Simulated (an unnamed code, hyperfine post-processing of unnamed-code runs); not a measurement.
# Muon sites in CaClF, part 2 of 2

Wanted: stable muon positions in CaClF, their energies and their couplings to electrons and nuclei. The muon is a hydrogen atom in the runs.

unnamed code; PBE.

So far. Step 3 (Start at (-0.002, -0.005, 0.503), neutral cell): Nearest to the muon at the end: Cl 2.17 Å, Cl 2.17 Å, Ca 2.35 Å, Ca 2.35 Å, Cl 2.58 Å, Cl 2.58 Å. The cell keeps 1.00 μB; muon coupling A_iso 3683 MHz. Step 4 (Start at (-0.050, 0.195, 0.428), cell charge +1): Nearest to the muon at the end: Cl 1.54 Å, Cl 1.55 Å, Ca 2.62 Å, Ca 2.62 Å, Cl 3.21 Å, Cl 3.21 Å. The second moment of the nuclear dipoles gives a zero-field width Δ of 0.165 μs⁻¹.

**5. Start at (-0.121, 0.129, 0.497), neutral cell**

Level of this step: DFT, PBE, plane-wave PAW, PAW set soft_2, collinear spin, scalar-relativistic (unnamed code).

The electron is added to the relaxed positive state, to see whether it binds there.

input.yaml reads:

```yaml
crystal:
  lattice:
    - [0.0, -7.788, 0.0]
    - [-7.788, 0.0, 0.0]
    - [3.894, 3.894, -6.818]
  atoms:
    - { symbol: Ca, position: [0.8486072649, 0.0983981813, 0.1758991959] }
    - { symbol: Ca, position: [0.3490639832, 0.1037453275, 0.1930557078] }
    - { symbol: Ca, position: [0.8539507314, 0.598859794, 0.193062315] }
    - { symbol: Ca, position: [0.3436230857, 0.593423711, 0.1915999612] }
    - { symbol: Ca, position: [0.4068476422, 0.1516849154, 0.8011793877] }
    - { symbol: Ca, position: [0.907084312, 0.1568873847, 0.8179494552] }
    - { symbol: Ca, position: [0.4122375411, 0.6620372912, 0.8026152478] }
    - { symbol: Ca, position: [0.9018854632, 0.6566450135, 0.8011776846] }
    - { symbol: Cl, position: [0.0588957426, 0.3086886089, 0.6352408691] }
    - { symbol: Cl, position: [0.5759071231, 0.3222341359, 0.6401244313] }
    - { symbol: Cl, position: [0.0724354444, 0.8257060511, 0.6401202048] }
    - { symbol: Cl, position: [0.5766262157, 0.8264333887, 0.6363761335] }
    - { symbol: Cl, position: [0.1797624332, 0.9333922358, 0.3540863582] }
    - { symbol: Cl, position: [0.6982216817, 0.9480146047, 0.3597730339] }
    - { symbol: Cl, position: [0.1790818261, 0.4288774913, 0.3575440028] }
    - { symbol: Cl, position: [0.683588166, 0.4295580459, 0.3540873641] }
    - { symbol: F, position: [0.2519388778, 0.2526816021, -0.0029866387] }
    - { symbol: F, position: [0.7508783631, 0.2546496899, -0.0030312151] }
    - { symbol: F, position: [0.2567709559, 0.7490803358, -0.0027345996] }
    - { symbol: F, position: [0.7528783827, 0.7536550299, -0.0029309025] }
    - { symbol: F, position: [0.4992782462, 0.5065700904, -0.0027358893] }
    - { symbol: F, position: [0.0028796855, 0.501742007, -0.0029849391] }
    - { symbol: F, position: [0.5038567655, 0.0026756091, -0.0029303575] }
    - { symbol: F, position: [0.004852456, 0.000672942, -0.0030397956] }
    - { symbol: H, position: [-0.1211923892, 0.1285965129, 0.4974829844], spin: 0.8 }
magnetization:
  spin_polarized: true
kpoints:
  mp_grid: { grid: [2, 2, 2] }
scf:
  lower_state_search: "off"
  occupations: { method: fermi_dirac, width: 0.02 }
hamiltonian:
  xc: pbe
output:
  efg:
    contact_densities: true
    quadrupole_moments_barn: { Ca: -0.0408, Cl: -0.08112 }
  forces: true
# [... lines on directions and stored grids left out ...]
relax:
  f_tol: 0.03
  max_steps: 35
```

Launch:

```
dft run input.yaml --threads 2 --pin off --max-ram 5120MiB --backend cpu --events-out ev --progress --plain --runs-dir out
```

Numbers of over 12 decimals in the logs are rounded to 6 here.

What it wrote:

```text
Warning: the atoms were moved onto the symmetric positions of the space group found under crystal.symmetry.tolerance 1.0e-5 (fractional; no operation is sought that the atoms, as they stand in a round, miss by more than twice it, and no atom is moved by as much as it), and the run uses the moved positions. Before a round's move an operation carried an atom to 1.01e-4 Å from where it should land, the largest such dist [...]
[...]
Crystal: 25 atoms, lattice volume = 413.532 Å³
Basis set: ecut = 420 eV, 8115 PW (Γ), exchange–correlation on 108×108×120 points (8 copies of the dense FFT grid, shifted against one another)
Bands: 122, of which v1, the nominal top of the filled ones, is band 97 counted from 1 (96 counted from 0)
Symmetry: 2 space group operations
[...]
k-points: 6 of 8
[...]
Starting moments: Σ|m| = 0.8 μB on 1 of 25 sites
[...]
- { symbol: Ca, position: [0.905382, 0.654376, 0.802486] }
    - { symbol: Cl, position: [0.095219, 0.345017, 0.670268] }
    - { symbol: Cl, position: [0.576623, 0.327089, 0.640814] }
    - { symbol: Cl, position: [0.077291, 0.826421, 0.640814] }
    - { symbol: Cl, position: [0.571162, 0.820960, 0.651656] }
    - { symbol: Cl, position: [0.181305, 0.936937, 0.358182] }
    - { symbol: Cl, position: [0.657718, 0.907516, 0.364257] }
    - { symbol: Cl, position: [0.178233, 0.428031, 0.354251] }
    - { symbol: Cl, position: [0.687139, 0.431103, 0.358182] }
    - { symbol: F, position: [0.254545, 0.251012, 0.000841538] }
    - { symbol: F, position: [0.750434, 0.255374, -0.010438] }
    - { symbol: F, position: [0.253579, 0.757466, 0.00274377] }
    - { symbol: F, position: [0.755918, 0.754813, 0.00444631] }
    - { symbol: F, position: [0.507668, 0.503377, 0.00274377] }
    - { symbol: F, position: [0.00121422, 0.504343, 0.000841538] }
    - { symbol: F, position: [0.505015, 0.00571631, 0.00444631] }
    - { symbol: F, position: [0.00557601, 0.000231859, -0.010438] }
    - { symbol: H, position: [-0.134915, 0.114883, 0.419262] }
[key lines of the parts left out:]
SCF converged after 6 iterations
Magnetization: 1.0000 μB (97.0000 up, 96.0000 down)
Free energy (F): -29704.200497 eV
Fermi energy:    8.097763 eV
```

The job ended after 4.1 min (2 threads of Arm Neoverse V1, shared host; peak memory 1.1 GiB; 8.1 min of CPU time).

Relaxation path:

| step | energy less that of the first step (eV) | largest force component (eV/Å) |
| --- | --- | --- |
| 1 | 0.0000 | 1.1122 |
| 2 | -0.4988 | 1.3754 |
| 3 | -1.1849 | 0.7624 |
| 4 | -1.3983 | 0.2320 |
| 5 | -1.4445 | 0.0735 |
| 6 | -1.4491 | 0.0338 |
| 7 | -1.4554 | 0.0635 |
| 8 | -1.4687 | 0.1363 |
| 9 | -1.5170 | 0.1348 |
| 10 | -1.5533 | 0.1079 |
| 11 | -1.5530 | 0.1317 |
| 12 | -1.5582 | 0.0149 |

Relaxation step 11 was tried and not accepted.

Forces are held to the 2 operations that the run works with; a distortion that breaks them can't arise in this run.

The atoms that moved most (Å):

```
atom      dx      dy      dz  length
 H25  -0.198  -0.198   0.533   0.602
Cl14   0.333   0.333  -0.031   0.472
 Cl9  -0.147  -0.146  -0.239   0.316
Cl12   0.102   0.102  -0.104   0.178
 Ca6  -0.061  -0.061   0.119   0.147
 Ca7   0.053   0.053  -0.054   0.092
 Ca1  -0.033  -0.033   0.060   0.076
 F21   0.046  -0.044  -0.037   0.074
```

Final coordinates:

```xyz
25
Lattice="0.0000 -7.7880 0.0000 -7.7880 0.0000 0.0000 3.8940 3.8940 -6.8180" Properties=species:S:1:pos:R:3 pbc="T T T"
Ca   -0.1144   -5.9569   -1.1389
Ca   -0.0144   -1.9925   -1.3650
Ca   -3.9379   -5.8570   -1.3650
Ca   -3.8793   -1.9339   -1.3069
Ca    1.9163   -0.0260   -5.4714
Ca    1.9024   -3.9402   -5.4578
Ca   -1.9779   -0.0325   -5.5261
Ca   -1.9714   -3.9262   -5.4714
Cl   -0.0770    1.8685   -4.5699
Cl   -0.0520   -1.9954   -4.3691
Cl   -3.9408    1.8934   -4.3691
Cl   -3.8561   -1.9107   -4.4430
Cl   -5.9021   -0.0172   -2.4421
Cl   -5.6493   -3.7039   -2.4835
Cl   -1.9541   -0.0086   -2.4153
Cl   -1.9627   -3.9567   -2.4421
F    -1.9516   -1.9791   -0.0057
F    -2.0295   -5.8850    0.0712
F    -5.8885   -1.9642   -0.0187
F    -5.8612   -5.8698   -0.0303
F    -3.9096   -3.9430   -0.0187
F    -3.9245   -0.0062   -0.0057
F    -0.0272   -3.9157   -0.0303
F    -0.0425   -0.0841    0.0712
H     0.7379    2.6833   -2.8585
```

Nearest to the muon at the end: Cl 2.02 Å, Cl 2.06 Å, Ca 2.10 Å, Cl 2.96 Å, Cl 2.96 Å, Ca 3.08 Å. The cell keeps 1.00 μB; muon coupling A_iso 3500 MHz.

**6. The sites together**

```
start  cell charge  energy above the lowest of this charge (eV)  nearest atoms (Å)  A_iso (MHz)  Δ (μs⁻¹)
    1           +1                                         0.00   Cl 1.55, Cl 1.55            -     0.165
    1            0                                         0.00   Cl 2.17, Cl 2.17         3683         -
    2           +1                                         0.00   Cl 1.54, Cl 1.55            -     0.165
    2            0                                         0.24   Cl 2.02, Cl 2.06         3500         -
```

**7. Results**

```json
{
  "lowest site found, positive muon": "Cl 1.54, Cl 1.55 Å; Δ 0.165 μs⁻¹",
  "lowest site found, muonium": "Cl 2.17, Cl 2.17 Å; A_iso 3683 MHz"
}
```

What this shows: The positive muon sits between Cl and Cl, at 1.54 and 1.55 Å. The lowest neutral state keeps 83 % of free muonium's measured coupling (4463 MHz, which PBE overshoots by a few per cent), a compact atom in a cage. In zero field the polarisation of the positive muon would relax on a scale of 1/Δ = 6.1 μs. Free of nuclear spins, muonium would precess near 14 MHz per mT in a weak transverse field; couplings to neighbouring nuclei split and damp that line. Two starts end with the same nearest neighbours, probably on sites alike in the crystal; the cell's shape and the force tolerance can still part their energies a little. Only a few starting points were tried, so a lower site may exist. The muon is held at rest: its zero-point motion, several tenths of an eV, can reorder sites and changes contact couplings. A charged cell sits in a uniform background, and the muon's images lie only 7.8 Å apart, which can shift site energies by tenths of an eV. Semilocal functionals tend to spread the electron of a neutral centre too far.

[Logs are printed without paths, hosts, clocks, repeated set-up lines and the standing remarks that a program may print on its own settings, such as how far it seeks lower states.]

[Hosts, paths, dates, database ids (printed as entryN), source tags and the programs' standing remarks are cut or masked in the printed files.]
